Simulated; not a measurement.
## YScO3 (Pnma): the host for defect calculations

Aim: the runs on the perfect crystal YScO3 (Pnma) that a defect calculation needs first.

Main program and level: unnamed code; plane-wave PAW DFT, PBEsol; relaxation of the host's cell and atoms; PAW set soft_1, in the first sound run; inputs show where later runs differ.

## (1) Starting point

The structure is orthorhombic, space group Pnma (No. 62). Conventional cell: a = 5.762 Å, b = 7.996 Å, c = 5.468 Å, α = 90.00°, β = 90.00°, γ = 90.00°. Y has 8 O at 2.24 to 2.87 Å nearest. Nearest to Sc lie 6 O at 2.09 to 2.14 Å. Nearest to O lie 2 Sc at 2.14 Å and 2 Y at 2.24 to 2.34 Å. Nearest to O lie 2 Sc at 2.09 to 2.12 Å and 3 Y at 2.28 to 2.87 Å. Farther neighbours and most contacts between anions are not listed.

As a file:

```
Y Sc O
1.0
     5.76218    0.00000    0.00000
     0.00000    7.99590    0.00000
     0.00000    0.00000    5.46845
Y Sc O
4 4 12
Direct
  0.93742 0.75000 0.98035
  0.56258 0.25000 0.48035
  0.43742 0.75000 0.51965
  0.06258 0.25000 0.01965
  0.00000 0.00000 0.50000
  0.50000 0.50000 0.00000
  0.50000 0.00000 0.00000
  0.00000 0.50000 0.50000
  0.94378 0.25000 0.62895
  0.80815 0.43397 0.19009
  0.80815 0.06603 0.19009
  0.69185 0.56603 0.69008
  0.69185 0.93397 0.69008
  0.55622 0.75000 0.12895
  0.44378 0.25000 0.87105
  0.30815 0.43397 0.30991
  0.30815 0.06603 0.30991
  0.19185 0.56603 0.80992
  0.19185 0.93397 0.80992
  0.05622 0.75000 0.37105
```

## (2) Host cell relaxation

Lattice and positions are set free, within the symmetry that the program keeps.

The input, cell/input.yaml:

```yaml
crystal:
  lattice:
    - [5.76218, 0.0, 0.0]
    - [0.0, 7.995899, 0.0]
    - [0.0, 0.0, 5.468448]
  atoms:
    - { symbol: "Y", position: [0.937424, 0.75, 0.980348] }
    - { symbol: "Y", position: [0.562576, 0.25, 0.480348] }
    - { symbol: "Y", position: [0.437424, 0.75, 0.519652] }
    - { symbol: "Y", position: [0.062576, 0.25, 0.019652] }
    - { symbol: Sc, position: [0.0, 0.0, 0.5] }
    - { symbol: Sc, position: [0.5, 0.5, 0.0] }
    - { symbol: Sc, position: [0.5, 0.0, 0.0] }
    - { symbol: Sc, position: [0.0, 0.5, 0.5] }
    - { symbol: O, position: [0.943779, 0.25, 0.62895] }
    - { symbol: O, position: [0.80815, 0.433968, 0.190085] }
    - { symbol: O, position: [0.80815, 0.066032, 0.190085] }
    - { symbol: O, position: [0.69185, 0.566032, 0.690085] }
    - { symbol: O, position: [0.69185, 0.933968, 0.690085] }
    - { symbol: O, position: [0.556221, 0.75, 0.12895] }
    - { symbol: O, position: [0.443779, 0.25, 0.87105] }
    - { symbol: O, position: [0.30815, 0.433968, 0.309915] }
    - { symbol: O, position: [0.30815, 0.066032, 0.309915] }
    - { symbol: O, position: [0.19185, 0.566032, 0.809915] }
    - { symbol: O, position: [0.19185, 0.933968, 0.809915] }
    - { symbol: O, position: [0.056221, 0.75, 0.37105] }
basis:
  ecutwfc: 420
  xc_grid: 2
hamiltonian:
  xc: pbesol
  pseudopotentials: { kind: paw, paw: { folder: soft_1 }, xc_functional: pbe }
kpoints:
  mp_grid: { grid: [5, 4, 5] }
scf:
  occupations: { method: fixed }
  max_iter: 100
relax:
  f_tol: 0.005
  max_steps: 60
  cell: {}
output:
  forces: true
  stress: true
checkpoint:
  write: "../cell.run"
  compress: false
  write_wavefunctions: false
  write_every: 100000
```

Command:

```sh
$ dft run input.yaml --threads 4 --pin off --max-ram 15073MiB --backend cpu --events-out ev --progress --plain --runs-dir out
```

Numbers of over 12 decimals in the logs are rounded to 6 here.

The program printed:

```text
[... repeated set-up lines and file paths are left out, and long positions are rounded to six places ...]
Engine: dft, aarch64-unknown-linux-gnu
Pseudopotentials: kind: paw
Pseudopotential: Y, paw, valence charge 11, recommended cutoff 420 eV (normal), soft_1/Y.paw
Pseudopotential: Sc, paw, valence charge 11, recommended cutoff 420 eV (normal), soft_1/Sc.paw
Pseudopotential: O, paw, valence charge 6, recommended cutoff 420 eV (normal), soft_1/O.paw
Functional definition: PBEsol
  exchange = pbesol_x
  correlation = pbesol_c
Crystal: 20 atoms, lattice volume = 251.952 Å³
Basis set: ecut = 420 eV, 4947 PW (Γ), exchange–correlation on 80×108×80 points (8 copies of the dense FFT grid, shifted against one another)
Bands: 100, of which v1, the nominal top of the filled ones, is band 80 counted from 1 (79 counted from 0)
Symmetry: 8 space group operations
Space group: Pnma (ITA 62), of the structure as read, at distance tolerance 6.3e-5 Å
k-points: 27 of 100
Non-local potential: Y, projectors of the file, l = 0: 3, l = 1: 2, l = 2: 2, l = 3: 1
Non-local potential: Sc, projectors of the file, l = 0: 3, l = 1: 2, l = 2: 3, l = 3: 1
Non-local potential: O, projectors of the file, l = 0: 2, l = 1: 2, l = 2: 1
PAW form: soft (Blöchl's): semilocal exchange-correlation on the pseudo side does not see the compensation charge
PAW frozen core: Y, regenerated for the run's functional, and the local potential with it (the file was generated under x = pbe(κ = 0.804, μ = 0.219515), c = pbe(β = 0.066725))
PAW frozen core: Sc, regenerated for the run's functional, and the local potential with it (the file was generated under x = pbe(κ = 0.804, μ = 0.219515), c = pbe(β = 0.066725))
PAW frozen core: O, regenerated for the run's functional, and the local potential with it (the file was generated under x = pbe(κ = 0.804, μ = 0.219515), c = pbe(β = 0.066725))
PAW one-centre angular grid: Y, 590 points (default); XC on 64 Gauss nodes
PAW one-centre angular grid: Sc, 590 points (default); XC on 64 Gauss nodes
PAW one-centre angular grid: O, 110 points (default); XC on 64 Gauss nodes
Initial density: superposition of atomic densities (chi_scale 0.1, normalization cell, long waves kept (reshape's long-wave potential 0.00 eV rms))
Initial wavefunctions: pseudopotential atomic-orbital guess
Functional: x = pbesol(κ = 0.804, μ = 0.123457), c = pbesol(β = 0.046)
SCF iter   1: F=—  HF=-30398.056584 eV  |F-HF|=—  |Δ(HF+E_count)|=         —  Δρ=5.15e-2  dr2=4.99e0  ethr=3.10e-3  ⟨swp⟩=3.6  Hψ=8600  notcnv=0  defer=423
preconditioner: auto → Resta (q_TF=auto, 2.529 Å⁻¹)  ε∞=3.9  [insulator: Δε(μ)=3.718 eV  Ē_g=16.566 eV  n_scr=62 (ndim 8)  ℏωp=28.1 eV  f_vac=0.000  ε∞_Penn≈3.9]
SCF iter   2: F=—  HF=-30397.699983 eV  |F-HF|=—  |Δ(HF+E_count)|=   3.57e-1  Δρ=2.52e-2  dr2=1.66e0  ethr=3.10e-3  ⟨swp⟩=2.1  Hψ=3898  notcnv=0  defer=433
SCF iter   3: F=—  HF=-30397.751760 eV  |F-HF|=—  |Δ(HF+E_count)|=   5.18e-2  Δρ=1.57e-2  dr2=4.02e-1  ethr=1.04e-3  ⟨swp⟩=2.0  Hψ=3688  notcnv=0  defer=416
automatic band count: iteration 3 solves 99 bands in place of 100: the levels show a gap, and the empty bands left out lie too high to hold charge; the band table lists the bands solved (type scf.n_extra_bands for more)
SCF iter   4: F=—  HF=-30397.746320 eV  |F-HF|=—  |Δ(HF+E_count)|=   5.44e-3  Δρ=2.37e-3  dr2=1.38e-2  ethr=2.51e-4  ⟨swp⟩=2.0  Hψ=3339  notcnv=0  defer=442
SCF iter   5: F=—  HF=-30397.752824 eV  |F-HF|=—  |Δ(HF+E_count)|=   6.50e-3  Δρ=9.34e-4  dr2=1.77e-3  ethr=8.64e-6  ⟨swp⟩=2.3  Hψ=3416  notcnv=0  defer=458
SCF iter   6: F=—  HF=-30397.753601 eV  |F-HF|=—  |Δ(HF+E_count)|=   7.77e-4  Δρ=7.01e-4  dr2=1.02e-3  ethr=1.10e-6  ⟨swp⟩=2.0  Hψ=3662  notcnv=0  defer=457
SCF iter   7: F=—  HF=-30397.753452 eV  |F-HF|=—  |Δ(HF+E_count)|=   1.49e-4  Δρ=1.41e-4  dr2=3.64e-5  ethr=6.38e-7  ⟨swp⟩=2.0  Hψ=3542  notcnv=0  defer=407
SCF iter   8: F=—  HF=-30397.753728 eV  |F-HF|=—  |Δ(HF+E_count)|=   2.76e-4  Δρ=1.84e-5  dr2=9.22e-7  ethr=2.27e-8  ⟨swp⟩=2.0  Hψ=4058  notcnv=0  defer=384
SCF iter   9: F=-30397.753729 eV  HF=-30397.753728 eV  |F-HF|=1.03e-8  |Δ(HF+E_count)|=   4.56e-7  Δρ=3.19e-6  dr2=3.08e-8  ethr=6.25e-11  ⟨swp⟩=2.9  Hψ=9478  notcnv=0
SCF 1 converged in 9 iterations: F = -30397.753729 eV  dr2 = 3.08e-8
  greatest PAW one-centre occupation: 0.998 electrons in one spin orbital (limit 2), on the Sc atom at site 6 (counted from 0), in its partial waves of l = 0
relax step   1: F+E_penalty+E_count = -30397.75372851 eV  Δ(F+E_penalty+E_count) = +0.000e0 eV  max|allowed force component| = 1.604e-1 eV/Å  Δτ_max = 0.0000 Å  P = -7.416 GPa  Ω = 251.952 Å³  (9 SCF iters, dr2 threshold 1.00e-7 eV, accepted)
[... the SCF cycles and remarks between the steps are left out from here to the last step ...]
relax step   2: F+E_penalty+E_count = -30398.01266583 eV  Δ(F+E_penalty+E_count) = -2.589e-1 eV  max|allowed force component| = 2.011e-1 eV/Å  Δτ_max = 0.0319 Å  P = +2.063 GPa  Ω = 238.675 Å³  energy of the carried Pulay correction = +2.958e-2 eV  (7 SCF iters, dr2 threshold 2.00e-6 eV, accepted)
relax step   3: F+E_penalty+E_count = -30398.04167043 eV  Δ(F+E_penalty+E_count) = -2.900e-2 eV  max|allowed force component| = 4.987e-2 eV/Å  Δτ_max = 0.0223 Å  P = -0.081 GPa  Ω = 241.384 Å³  energy of the carried Pulay correction = +2.342e-2 eV  (6 SCF iters, dr2 threshold 2.00e-6 eV, accepted)
relax step   4: F+E_penalty+E_count = -30398.04385863 eV  Δ(F+E_penalty+E_count) = -2.188e-3 eV  max|allowed force component| = 1.845e-2 eV/Å  Δτ_max = 0.0108 Å  P = -0.169 GPa  Ω = 241.501 Å³  energy of the carried Pulay correction = +2.315e-2 eV  (5 SCF iters, dr2 threshold 5.15e-7 eV, accepted)
relax step   5: F+E_penalty+E_count = -30398.04444227 eV  Δ(F+E_penalty+E_count) = -5.836e-4 eV  max|allowed force component| = 1.081e-2 eV/Å  Δτ_max = 0.0087 Å  P = -0.134 GPa  Ω = 241.518 Å³  energy of the carried Pulay correction = +2.311e-2 eV  (5 SCF iters, dr2 threshold 2.75e-7 eV, accepted)
relax step   6: F+E_penalty+E_count = -30398.04522137 eV  Δ(F+E_penalty+E_count) = -7.791e-4 eV  max|allowed force component| = 1.571e-3 eV/Å  Δτ_max = 0.0019 Å  P = -0.003 GPa  Ω = 241.326 Å³  energy of the carried Pulay correction = +2.355e-2 eV  (4 SCF iters, dr2 threshold 2.23e-7 eV, accepted)
relax step   7: F+E_penalty+E_count = -30398.02702538 eV  Δ(F+E_penalty+E_count) = +1.820e-2 eV  max|allowed force component| = 1.552e-3 eV/Å  Δτ_max = 0.0000 Å  P = -0.160 GPa  Ω = 241.326 Å³  stress off target by 1.67e-1 GPa  SCF on the basis re-selected at this cell (its energy is not comparable with the rows above)  (7 SCF iters)
relax step   8: F+E_penalty+E_count = -30398.02763231 eV  Δ(F+E_penalty+E_count) = -6.069e-4 eV  max|allowed force component| = 4.175e-4 eV/Å  Δτ_max = 0.0005 Å  P = +0.000 GPa  Ω = 241.105 Å³  energy of the carried Pulay correction = +4.945e-4 eV  (4 SCF iters, dr2 threshold 6.94e-8 eV, accepted)
iter 1 solved again at ethr=5.52e-9 eV; its pass at ethr=3.10e-3 eV (dr2=8.83e-6 eV) is discarded
SCF iter   1: F=—  HF=-30398.027004 eV  |F-HF|=—  |Δ(HF+E_count)|=         —  Δρ=9.34e-6  dr2=9.09e-8  ethr=5.52e-9  ⟨swp⟩=4.0  Hψ=16526  notcnv=0  defer=486
SCF iter   2: F=—  HF=-30398.027108 eV  |F-HF|=—  |Δ(HF+E_count)|=   1.04e-4  Δρ=4.81e-6  dr2=3.89e-8  ethr=5.68e-11  ⟨swp⟩=2.0  Hψ=4459  notcnv=0  defer=486
SCF iter   3: F=—  HF=-30398.027108 eV  |F-HF|=—  |Δ(HF+E_count)|=   1.14e-8  Δρ=2.45e-6  dr2=1.09e-8  ethr=2.43e-11  ⟨swp⟩=2.0  Hψ=3253  notcnv=0  defer=486
SCF iter   4: F=—  HF=-30398.027108 eV  |F-HF|=—  |Δ(HF+E_count)|=   2.36e-9  Δρ=5.29e-7  dr2=3.34e-10  ethr=6.83e-12  ⟨swp⟩=2.0  Hψ=3260  notcnv=0  defer=486
SCF iter   5: F=-30398.027108 eV  HF=-30398.027108 eV  |F-HF|=1.09e-11  |Δ(HF+E_count)|=  1.82e-10  Δρ=1.30e-7  dr2=2.84e-11  ethr=1.00e-12  ⟨swp⟩=4.0  Hψ=7394  notcnv=0
SCF 9 converged in 5 iterations: F = -30398.027108 eV  dr2 = 2.84e-11
relax step   9: F+E_penalty+E_count = -30398.02710841 eV  Δ(F+E_penalty+E_count) = +5.239e-4 eV  max|allowed force component| = 4.202e-4 eV/Å  Δτ_max = 0.0000 Å  P = -0.002 GPa  Ω = 241.105 Å³  stress off target by 1.01e-2 GPa  SCF on the basis re-selected at this cell (its energy is not comparable with the rows above)  (5 SCF iters)
basis re-selected at this cell: Δ(F+E_penalty+E_count) = +5.239e-4 eV, ΔP = -0.002 GPa vs the last step (what re-selecting the basis moved, of the pressure what is left beyond the Pulay correction that the steps carried, after the strain that the cell walked [...]
SCF converged after 5 iterations
Free energy (F): -30398.027108 eV
Harris-Foulkes:  -30398.027108 eV  (|F-HF|=1.09e-11)
Internal energy: -30398.027108 eV  (E = F + TS)
E sigma→0 (E₀):  -30398.027108 eV
Fermi energy:    9.521075 eV
--- Per-component energies (eV) ---
  E_band       = -755.746290
  E_kinetic    = 4134.613799
  E_local      = -8269.343360  (includes V_loc(G=0)·N_el)
  E_nonlocal   = 1299.886932
  E_hartree    = 2892.947591
  E_xc         = -1917.821667
  E_vxc        = -2355.448085  (∫ρ·V_xc dr)
  E_paw        = -16797.058714  (= ΣΔE_a)
  E_vpaw       = -1351.360105  (= ΣTr[D̂ρ^β])
  E_aug_tail   = 0.009437  (compensation charges beyond the density's cutoff)
  E_ewald      = -11742.795775
  E_core_change = 1.534649  (= ΣΔE_core)
  E_smearing   = -0.000000  (= −TS)
  E_closure    = -0.000000  (closes the sum)
  Σ components = -30398.027108   (vs F -30398.027108, Δ=0.00e0)
--- Forces (eV/Å), atoms counted from 1 ---
  atom   1  Y      0.00011852     0.00000000     0.00035014
  atom   2  Y     -0.00011852     0.00000000     0.00035014
  atom   3  Y      0.00011852     0.00000000    -0.00035014
  atom   4  Y     -0.00011852     0.00000000    -0.00035014
  atom   5  Sc    -0.00000000     0.00000000    -0.00000000
  atom   6  Sc     0.00000000     0.00000000     0.00000000
  atom   7  Sc     0.00000000     0.00000000     0.00000000
  atom   8  Sc     0.00000000    -0.00000000    -0.00000000
  atom   9  O      0.00000154    -0.00000000    -0.00002801
  atom  10  O     -0.00000765     0.00022473     0.00042024
  atom  11  O     -0.00000765    -0.00022473     0.00042024
  atom  12  O      0.00000765    -0.00022473     0.00042024
  atom  13  O      0.00000765     0.00022473     0.00042024
  atom  14  O     -0.00000154     0.00000000    -0.00002801
  atom  15  O      0.00000154    -0.00000000     0.00002801
  atom  16  O     -0.00000765     0.00022473    -0.00042024
  atom  17  O     -0.00000765    -0.00022473    -0.00042024
  atom  18  O      0.00000765    -0.00022473    -0.00042024
  atom  19  O      0.00000765     0.00022473    -0.00042024
  atom  20  O     -0.00000154    -0.00000000     0.00002801
  max |Σ_I F_I| component: 8.67e-19 eV/Å
--- Stress (GPa, compression-positive) ---
        0.003213       0.000000       0.000000
        0.000000      -0.010050       0.000000
        0.000000       0.000000       0.000913
  P = ⅓ Tr σ = -0.0020 GPa (-0.020 kbar)
--- Relaxed structure (7 steps of the walk, 7 accepted, 2 SCFs on fresh bases) ---
  F+E_penalty+E_count = -30398.02710841 eV   max|allowed force component| = 4.202e-4 eV/Å   (the final SCF, on the basis selected at the relaxed cell)
  cell:  # Å, volume = 241.1051 Å³
    - [5.683471, 0.0, 0.0]
    - [0.0, 7.869954, 0.0]
    - [0.0, 0.0, 5.390395]
  atoms:
    - { symbol: Y, position: [0.936461, 0.750000, 0.979531] }
    - { symbol: Y, position: [0.563539, 0.25, 0.479531] }
    - { symbol: Y, position: [0.436461, 0.750000, 0.520469] }
    - { symbol: Y, position: [0.063539, 0.25, 0.020469] }
    - { symbol: Sc, position: [0, 0.0, 0.5] }
    - { symbol: Sc, position: [0.5, 0.5, 0] }
    - { symbol: Sc, position: [0.5, 0, 0] }
    - { symbol: Sc, position: [0, 0.5, 0.5] }
    - { symbol: O, position: [0.942975, 0.25, 0.630256] }
    - { symbol: O, position: [0.805719, 0.431619, 0.191441] }
    - { symbol: O, position: [0.805719, 0.068381, 0.191441] }
    - { symbol: O, position: [0.694281, 0.568381, 0.691441] }
    - { symbol: O, position: [0.694281, 0.931619, 0.691441] }
    - { symbol: O, position: [0.557025, 0.750000, 0.130256] }
    - { symbol: O, position: [0.442975, 0.25, 0.869744] }
    - { symbol: O, position: [0.305719, 0.431619, 0.308559] }
    - { symbol: O, position: [0.305719, 0.068381, 0.308559] }
    - { symbol: O, position: [0.194281, 0.568381, 0.808559] }
    - { symbol: O, position: [0.194281, 0.931619, 0.808559] }
    - { symbol: O, position: [0.057025, 0.750000, 0.369744] }
```

Elapsed: 78 s, on 4 threads of Arm Neoverse V2, shared host; peak memory 1.2 GiB; 5.1 min of CPU time.

The steps of the relaxation:

```tsv
step	energy less that of the first step (eV)	largest force component (eV/Å)	pressure (GPa)	volume (Å³)
1	0.0000	0.1604	-7.42	251.95
2	-0.2589	0.2011	2.06	238.68
3	-0.2879	0.0499	-0.08	241.38
4	-0.2901	0.0184	-0.17	241.50
5	-0.2907	0.0108	-0.13	241.52
6	-0.2915	0.0016	0.00	241.33
7	-0.2733	0.0016	-0.16	241.33
8	-0.2739	0.0004	0.00	241.11
9*	-0.2734	0.0004	0.00	241.11
```

Relaxation steps marked * repeat the geometry before them on a plane-wave basis chosen anew for their cell, so energy and pressure can jump there. The log counts 2 steps on a newly chosen plane-wave basis, not all of them marked here; energy and pressure can jump at such steps.

Forces are held to the 8 operations that the run works with; a distortion that breaks them can't arise in this run.

```tsv
conventional cell, symmetrised	before	after	change
a (Å)	5.762	5.683	-1.4 %
b (Å)	7.996	7.870	-1.6 %
c (Å)	5.468	5.390	-1.4 %
volume (Å³/atom)	12.60	12.06	-4.3 %
```

The atoms that moved most (Å, as changes of fractional coordinates times the final cell):

```tsv
atom	dx	dy	dz	length
O10	-0.014	-0.018	0.007	0.024
O11	-0.014	0.018	0.007	0.024
O16	-0.014	-0.018	-0.007	0.024
O12	0.014	0.018	0.007	0.024
O13	0.014	-0.018	0.007	0.024
O18	0.014	0.018	-0.007	0.024
O19	0.014	-0.018	-0.007	0.024
O17	-0.014	0.018	-0.007	0.024
```

The relaxed structure:

```xyz
20
Lattice="5.6835 0.0000 0.0000 0.0000 7.8700 0.0000 0.0000 0.0000 5.3904" Properties=species:S:1:pos:R:3 pbc="T T T"
Y     5.3223    5.9025    5.2801
Y     3.2029    1.9675    2.5849
Y     2.4806    5.9025    2.8055
Y     0.3611    1.9675    0.1103
Sc    0.0000    0.0000    2.6952
Sc    2.8417    3.9350    0.0000
Sc    2.8417    0.0000    0.0000
Sc    0.0000    3.9350    2.6952
O     5.3594    1.9675    3.3973
O     4.5793    3.3968    1.0319
O     4.5793    0.5382    1.0319
O     3.9459    4.4731    3.7271
O     3.9459    7.3318    3.7271
O     3.1658    5.9025    0.7021
O     2.5176    1.9675    4.6883
O     1.7375    3.3968    1.6633
O     1.7375    0.5382    1.6633
O     1.1042    4.4731    4.3585
O     1.1042    7.3318    4.3585
O     0.3241    5.9025    1.9931
```

This step gave:

| Property | Result |
| --- | --- |
| pressure | -0.001975 GPa |

The relaxation ends with a largest force component of 4.2e-4 eV/Å and a pressure of 0.00 GPa.

(Continued in part 2 of 4.)

[Logs are printed without paths, hosts, clocks, repeated set-up lines and the standing remarks that a program may print on its own settings, such as how far it seeks lower states.]

[Hosts, paths, dates, database ids (printed as entryN), source tags and the programs' standing remarks are cut or masked in the printed files.]

[Runs of the host that timed out are not shown.]

[For some hosts the program warned that the k-mesh of the response run may be too coarse for force constants and the static dielectric constant; such warnings are not always shown.]
